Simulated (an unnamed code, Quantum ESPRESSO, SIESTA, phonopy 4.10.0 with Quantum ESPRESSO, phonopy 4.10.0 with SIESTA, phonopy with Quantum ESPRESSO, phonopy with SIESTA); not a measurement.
# Li (P6/mmm): phonons from several programs

Aim: the phonons of Li (P6/mmm) from the forces of several programs and bases.

Main program and level: Quantum ESPRESSO 7.5; DFT LDA, scalar-relativistic, plane waves, PseudoDojo norm-conserving pseudopotentials (first level).

Most raw output is cut from this account.

This is not the structure that Li takes at ambient pressure and room temperature (bcc); it is a model or a phase of other conditions.

## (1) Starting point

It takes space group P6/mmm (No. 191, hexagonal). The conventional cell has a = 4.949 Å, b = 4.949 Å, c = 2.889 Å, α = 90.00°, β = 90.00°, γ = 120.00°. Nearest to Li lie 14 Li at 2.89 to 3.20 Å. Nearest to Li lie 11 Li at 2.86 to 3.20 Å.

## (2) A first look

A cheap run with smearing and empty bands tells whether the crystal has a gap, which sets the smearing width and the k meshes later on.

This step: DFT LDA, scalar-relativistic, plane waves, PAW; PAW set soft_1 (unnamed code).

Input file input.yaml:

```yaml
crystal:
  lattice:
    - [4.94886713, 0.0, 0.0]
    - [-2.47443357, 4.28584466, 0.0]
    - [0.0, 0.0, 2.888843]
  atoms:
    - { symbol: Li, position: [0.0, 0.0, 0.0] }
    - { symbol: Li, position: [0.66666667, 0.33333333, 0.5] }
    - { symbol: Li, position: [0.33333333, 0.66666667, 0.5] }
kpoints:
  mp_grid: { grid: [6, 6, 6] }
hamiltonian:
  xc: lda
  pseudopotentials: { kind: paw, paw: { folder: soft_1 }, xc_functional: pbe }
scf:
  occupations: { method: gaussian, width: 0.1 }
output:
  forces: true
  stress: true
  eigenvalues: true
```

Launch:

```console
$ dft run input.yaml --threads 4 --pin off --max-ram 9216MiB --backend cpu --events-out ev --progress --plain --runs-dir out
```

The job ended after 0.38 s (4 threads of Arm Neoverse V1, shared host; peak memory 0.27 GiB).

Worked out from the results:

* pressure: -0.9871 GPa
* volume per atom: 20.42 Å³
* gap on the k-mesh: 0 eV

No gap opens on this mesh, so smearing is kept; the start stands at -0.99 GPa.

## (3) Relaxing the cell, Quantum ESPRESSO LDA

A level has its own equilibrium cell, which is sought here; levels that aren't relaxed below take the first one's cell. Plane waves with PseudoDojo NC potentials: the basis doesn't move with the atoms and converges with the cutoff.

This step: DFT LDA, scalar-relativistic, plane waves, PseudoDojo norm-conserving pseudopotentials (Quantum ESPRESSO 7.5).

Input file relax.py:

```python
import os
import numpy as np
from ase.io import read, write
from ase.calculators.espresso import Espresso, EspressoProfile
from ase.constraints import FixSymmetry
from ase.optimize import BFGS
from ase.filters import FrechetCellFilter

def calculator(label):
    return Espresso(profile=EspressoProfile(command='mpirun -n 4 pw.x -nk 4', pseudo_dir=os.path.abspath('pseudo')), directory=label,
                    pseudopotentials={'Li': 'Li.upf'}, kpts=(12, 12, 14),
                    input_data=dict(ecutwfc=77.0, ecutrho=308.0, occupations='smearing', smearing='fd', degauss=0.00735, conv_thr=1e-10,
                                    mixing_beta=0.7, electron_maxstep=200, tprnfor=True, tstress=True))

atoms = read('POSCAR')
atoms.set_constraint(FixSymmetry(atoms, symprec=1e-3))
atoms.calc = calculator('relax')
opt = BFGS(FrechetCellFilter(atoms), trajectory='relax.traj')
if not opt.run(fmax=0.002, steps=80):
    raise RuntimeError('relaxation not converged')
print('cell', atoms.cell.cellpar().round(4), 'volume per atom', round(atoms.get_volume() / len(atoms), 4))
```

Input file POSCAR:

```
Li
 1.0000000000000000
     4.9488671300000000    0.0000000000000000    0.0000000000000000
    -2.4744335700000000    4.2858446600000004    0.0000000000000000
     0.0000000000000000    0.0000000000000000    2.8888430000000000
 Li 
   3
Direct
  0.0000000000000000  0.0000000000000000  0.0000000000000000
  0.6666666700000000  0.3333333300000000  0.5000000000000000
  0.3333333300000000  0.6666666700000001  0.5000000000000000
```

Launch:

```console
$ python relax.py
```

The steps of the relaxation:

```tsv
step	energy less that of the first step (eV)	volume (Å³)
1	0.0000	61.27
2	-0.0006	61.17
3	-0.0129	56.91
4	-0.0129	57.10
5	-0.0129	57.09
6	-0.0129	57.09
```

```tsv
conventional cell, symmetrised	before	after	change
a (Å)	4.949	4.823	-2.5 %
b (Å)	4.949	4.823	-2.5 %
c (Å)	2.889	2.833	-1.9 %
volume (Å³/atom)	20.42	19.03	-6.8 %
```

Final coordinates:

```
CELL_PARAMETERS angstrom
4.82341 0.00000 0.00000
-2.41171 4.17720 0.00000
0.00000 0.00000 2.83329
ATOMIC_POSITIONS crystal
Li 0.00000 0.00000 0.00000
Li 0.66667 0.33333 0.50000
Li 0.33333 0.66667 0.50000
```

Worked out from the results:

- volume per atom: 19.03 Å³

The cutoff is raised for this step, since the stress converges more slowly than the forces and a low one would shrink the cell.

## (4) Forces on displaced supercells, Quantum ESPRESSO LDA (own cell)

Moving one atom of a 2×2×2 supercell by 0.02 Å and reading all forces gives a row of force constants; symmetry keeps the number of cells small.

Input file forces.py:

```python
import os
import numpy as np
from ase.io import read, write
from ase.calculators.espresso import Espresso, EspressoProfile
from glob import glob

def calculator(label):
    return Espresso(profile=EspressoProfile(command='mpirun -n 4 pw.x -nk 4', pseudo_dir=os.path.abspath('pseudo')), directory=label,
                    pseudopotentials={'Li': 'Li.upf'}, kpts=(5, 5, 6),
                    input_data=dict(ecutwfc=66.0, ecutrho=264.0, occupations='smearing', smearing='fd', degauss=0.00735, conv_thr=1e-10,
                                    mixing_beta=0.7, electron_maxstep=200, tprnfor=True, tstress=False))

forces = []
for name in sorted(glob('POSCAR-*')):
    atoms = read(name, format='vasp')
    atoms.calc = calculator(name.replace('POSCAR', 'disp'))
    forces.append(atoms.get_forces())
    print(name, 'energy', round(atoms.get_potential_energy(), 6), 'eV  largest force', round(float(abs(forces[-1]).max()), 5), 'eV/A', flush=True)
np.save('forces.npy', np.array(forces))
```

Input file POSCAR:

```
Li
 1.0000000000000000
     4.8234126820233394    0.0000000000000000    0.0000000000000000
    -2.4117063160116698    4.1771979300020012    0.0000000000000000
     0.0000000000000000    0.0000000000000000    2.8332868999999996
 Li 
   3
Direct
  0.0000000000000000  0.0000000000000000  0.0000000000000000
  0.6666666666666666  0.3333333333333333  0.5000000000000000
  0.3333333333333333  0.6666666666666666  0.5000000000000000
```

Input file displace.py:

```python
import phonopy
from phonopy.interface.calculator import read_crystal_structure, write_supercells_with_displacements

cell, info = read_crystal_structure('POSCAR', interface_mode='vasp')
ph = phonopy.Phonopy(cell, supercell_matrix=[2, 2, 2], primitive_matrix='P')
ph.generate_displacements(distance=0.02)
write_supercells_with_displacements('vasp', ph.supercell, ph.supercells_with_displacements)
ph.save('phonopy_disp.yaml')
print(len(ph.supercells_with_displacements), 'displaced supercells of', len(ph.supercell), 'atoms')
```

Launch:

```console
$ python displace.py
$ python forces.py
```

The largest force components lie between 0.021 and 0.026 eV/Å.

## (5) Force constants by phonopy, Quantum ESPRESSO LDA (own cell)

Forces over shifts give the constants, symmetry fills in the rest, and the drift of the forces is removed so that the acoustic modes vanish at Γ. Only wavevectors that fit the supercell are exact.

Input file phonons.py:

```python
import numpy as np
import phonopy

ph = phonopy.load('phonopy_disp.yaml', produce_fc=False, is_nac=False)
f = np.load('forces.npy')
ph.forces = f - f.mean(axis=1, keepdims=True)
ph.produce_force_constants()
ph.symmetrize_force_constants()
ph.run_mesh([2, 2, 2], is_gamma_center=True)
for q, w, x in zip(ph.mesh.qpoints, ph.mesh.weights, ph.mesh.frequencies):
    print('q', np.round(q, 4), 'weight', w, 'THz', np.round(x, 3))
ph.run_mesh([15, 15, 15], is_gamma_center=True)
ph.run_thermal_properties(temperatures=[100, 300], cutoff_frequency=0.05)
for t, F, S, C in zip(*ph.thermal_properties.thermal_properties):
    print(f'T {t:.0f} K  F {F:.3f} kJ/mol  S {S:.3f} J/K/mol  Cv {C:.3f} J/K/mol')
```

Launch:

```console
$ python phonons.py
```

Worked out from the results:

```yaml
share_of_modes_beyond_3i_cm_minus1_on_the_dense_interpolated_mesh: 0.0173
lowest_frequency_on_the_path: -104.9 cm⁻¹
highest_optical_zone_centre_mode_no_lo_to_term: 318.3 cm⁻¹
lowest_optical_zone_centre_mode: -104.9 cm⁻¹
lowest_mode_on_the_q_mesh_acoustic_ones_at_the_zone_centre_apart: -104.9 cm⁻¹
```

No LO-TO term; unit eigenvectors of the mass-weighted matrix. Modes at Γ (negative means imaginary):

```tsv
mode	frequency (cm⁻¹)
1	-104.9
2	0.0
3	0.0
4	0.0
5	173.1
6	282.9
7	282.9
8	318.3
9	318.3
```

Displacements in mode 1 (-104.9 cm⁻¹), the largest set to 1:
```
Li1  0.00  0.00  0.00
Li2  0.00  0.00 -1.00
Li3  0.00  0.00  1.00
```

Displacements in mode 5 (173.1 cm⁻¹), the largest set to 1:
```
Li1  0.00  0.00  1.00
Li2  0.00  0.00 -0.50
Li3  0.00  0.00 -0.50
```

Frequencies (cm⁻¹) at each irreducible wavevector; negative means imaginary. Frequencies by wavevector:

```tsv
q (fractions)	star	mode 1	mode 2	mode 3	mode 4	mode 5	mode 6	mode 7	mode 8	mode 9
0 0 0	1	-104.9	0	0	0	173.1	282.9	282.9	318.3	318.3
-0.5 0 0	3	-69.67	44.74	141.9	165.2	168.9	195.5	235.8	267.3	336
0 0 -0.5	1	152	152	240	240	307.7	342.4	342.4	347.2	352
-0.5 0 -0.5	3	83.28	156.3	181.7	213.5	243.9	320.4	320.6	333.9	354.8
```

Phonopy, no LO-TO term. Phonon branches along the path, in cm⁻¹:

```tsv
point	branch 1	branch 2	branch 3	branch 4	branch 5	branch 6	branch 7	branch 8	branch 9
Γ	-105	0	0	0	173	283	283	318	318
halfway	-92	33	103	142	160	226	244	311	332
M	-70	45	142	165	169	196	236	267	336
halfway	-61	34	141	151	171	184	252	277	326
K	-33	-33	139	140	173	173	277	277	312
halfway	-87	35	111	156	165	222	224	315	327
Γ	-105	0	0	0	173	283	283	318	318
halfway	97	97	219	234	266	266	276	331	331
A	152	152	240	240	308	342	342	347	352
halfway	122	149	199	227	307	314	336	338	353
L	83	156	182	214	244	320	321	334	355
halfway	59	162	199	202	245	312	320	321	364
H	23	179	179	231	231	293	320	320	368
halfway	110	155	192	221	303	315	325	333	359
A	152	152	240	240	308	342	342	347	352
jump to L	83	156	182	214	244	320	321	334	355
halfway	133	142	194	206	219	232	254	292	334
M	-70	45	142	165	169	196	236	267	336
jump to H	23	179	179	231	231	293	320	320	368
halfway	101	159	159	226	226	246	266	266	330
K	-33	-33	139	140	173	173	277	277	312
```

The thermal lines of the log leave the imaginary modes out and are not taken as results.

The lowest mode on the 2×2×2 mesh, acoustic ones at Γ apart, is imaginary, 105i cm⁻¹.

## (6) Relaxing the cell, SIESTA LDA SZ

A level has its own equilibrium cell, which is sought here; levels that aren't relaxed below take the first one's cell. Strictly confined atomic orbitals (SZ) keep the basis small; forces then carry an error of the basis and a ripple from the real-space grid.

This step: DFT LDA, numerical atomic orbitals (SZ), PseudoDojo norm-conserving pseudopotentials converted to PSML (SIESTA 5.4.2).

Input file relax.py:

```python
import os
import numpy as np
from ase.io import read, write
from ase.units import Rydberg
from ase.calculators.siesta import Siesta
from ase.calculators.siesta.parameters import Species
from ase.constraints import FixSymmetry
from ase.optimize import BFGS
from ase.filters import FrechetCellFilter

def calculator(label):
    return Siesta(label='siesta', directory=label, command='mpirun -n 4 siesta < PREFIX.fdf > PREFIX.out', xc='PW92', basis_set='SZ',
                  energy_shift=0.005 * Rydberg, mesh_cutoff=800 * Rydberg, spin='non-polarized', pseudo_path=os.path.abspath('pseudo'), symlink_pseudos=True,
                  species=[Species(symbol=e, basis_set='SZ', pseudopotential=e + '.psml') for e in ['Li']],
                  fdf_arguments={'kgrid.MonkhorstPack': ['12 0 0 0.0', '0 12 0 0.0', '0 0 14 0.0'], 'SCF.DM.Tolerance': 1e-6, 'MaxSCFIterations': 200, 'SCF.MustConverge': True,
                                 'ElectronicTemperature': '0.1 eV', 'SCF.Mixer.Weight': 0.2, 'SCF.Mixer.History': 8, 'Diag.ParallelOverK': True, 'PAO.Polarization.NonPerturbative': True,
                                 'Grid.CellSampling': ['0.5 0.5 0.0', '0.5 0.0 0.5', '0.0 0.5 0.5']})

atoms = read('POSCAR')
atoms.set_constraint(FixSymmetry(atoms, symprec=1e-3))
atoms.calc = calculator('relax')
opt = BFGS(FrechetCellFilter(atoms), trajectory='relax.traj')
if not opt.run(fmax=0.002, steps=80):
    raise RuntimeError('relaxation not converged')
print('cell', atoms.cell.cellpar().round(4), 'volume per atom', round(atoms.get_volume() / len(atoms), 4))
```

POSCAR is that of step 4.

Launch:

```console
$ python relax.py
```

The steps of the relaxation:

```tsv
step	energy less that of the first step (eV)	volume (Å³)
1	0.0000	57.09
2	-0.0085	57.45
3	-0.1260	67.52
4	-0.1293	69.48
5	-0.1294	69.84
6	-0.1294	69.86
7	-0.1294	69.88
8	-0.1294	69.90
9	-0.1294	69.89
```

```tsv
conventional cell, symmetrised	before	after	change
a (Å)	4.823	5.120	+6.2 %
b (Å)	4.823	5.120	+6.2 %
c (Å)	2.833	3.078	+8.6 %
volume (Å³/atom)	19.03	23.30	+22.4 %
```

Final coordinates:

```
Li
1.0
     5.12036    0.00000    0.00000
    -2.56018    4.43436    0.00000
     0.00000    0.00000    3.07798
Li
3
Direct
  0.00000 0.00000 0.00000
  0.66667 0.33333 0.50000
  0.33333 0.66667 0.50000
```

Worked out from the results:

```
volume per atom : 23.30 Å³
```

Its volume is 22.4 % above that of the first level, more than one functional should allow: the basis or the potentials of one of the two are at fault.

## (7) Displaced cells, SIESTA LDA SZ (own cell)

Input file forces.py:

```python
import os
import numpy as np
from ase.io import read, write
from ase.units import Rydberg
from ase.calculators.siesta import Siesta
from ase.calculators.siesta.parameters import Species
from glob import glob

def calculator(label):
    return Siesta(label='siesta', directory=label, command='mpirun -n 4 siesta < PREFIX.fdf > PREFIX.out', xc='PW92', basis_set='SZ',
                  energy_shift=0.005 * Rydberg, mesh_cutoff=800 * Rydberg, spin='non-polarized', pseudo_path=os.path.abspath('pseudo'), symlink_pseudos=True,
                  species=[Species(symbol=e, basis_set='SZ', pseudopotential=e + '.psml') for e in ['Li']],
                  fdf_arguments={'kgrid.MonkhorstPack': ['5 0 0 0.0', '0 5 0 0.0', '0 0 6 0.0'], 'SCF.DM.Tolerance': 1e-6, 'MaxSCFIterations': 200, 'SCF.MustConverge': True,
                                 'ElectronicTemperature': '0.1 eV', 'SCF.Mixer.Weight': 0.2, 'SCF.Mixer.History': 8, 'Diag.ParallelOverK': True, 'PAO.Polarization.NonPerturbative': True,
                                 'Grid.CellSampling': ['0.5 0.5 0.0', '0.5 0.0 0.5', '0.0 0.5 0.5']})

forces = []
for name in sorted(glob('POSCAR-*')):
    atoms = read(name, format='vasp')
    atoms.calc = calculator(name.replace('POSCAR', 'disp'))
    forces.append(atoms.get_forces())
    print(name, 'energy', round(atoms.get_potential_energy(), 6), 'eV  largest force', round(float(abs(forces[-1]).max()), 5), 'eV/A', flush=True)
np.save('forces.npy', np.array(forces))
```

Input file POSCAR:

```
Li
 1.0000000000000000
     5.1203551040430622    0.0000000000000000    0.0000000000000000
    -2.5601775770215318    4.4343575820648491    0.0000000000000000
     0.0000000000000000    0.0000000000000000    3.0779809000000000
 Li 
   3
Direct
  0.0000000000000000  0.0000000000000000  0.0000000000000000
  0.6666666666666666  0.3333333333333333  0.5000000000000000
  0.3333333333333333  0.6666666666666666  0.5000000000000000
```

displace.py is that of step 4.

Launch:

```console
$ python displace.py
$ python forces.py
```

Numbers from this step:

```
net force left over, by displaced cell : 0, 0 eV/Å
```

The largest force components lie between 0.022 and 0.029 eV/Å.

## (8) Force constants by phonopy, SIESTA LDA SZ (own cell)

phonons.py is that of step 5.

Launch:

```console
$ python phonons.py
```

Numbers from this step:

```yaml
share_of_modes_beyond_3i_cm_minus1_on_the_dense_interpolated_mesh: 0.0162
lowest_frequency_on_the_path: -116.1 cm⁻¹
highest_optical_zone_centre_mode_no_lo_to_term: 347.6 cm⁻¹
lowest_optical_zone_centre_mode: -116.1 cm⁻¹
lowest_mode_on_the_q_mesh_acoustic_ones_at_the_zone_centre_apart: -116.1 cm⁻¹
```

No LO-TO term; unit eigenvectors of the mass-weighted matrix. Modes at Γ (negative means imaginary):

```tsv
mode	frequency (cm⁻¹)
1	-116.1
2	0.0
3	0.0
4	0.0
5	207.3
6	293.4
7	293.4
8	347.6
9	347.6
```

(Part 1 of 2 ends here.)

[Host names and launcher messages were left out of these logs when they were recorded.]

[Logs are printed without paths, hosts, clocks, repeated set-up lines and the standing remarks that a program may print on its own settings, such as how far it seeks lower states.]

[Hosts, paths, dates, database ids (printed as entryN), source tags and the programs' standing remarks are cut or masked in the printed files.]
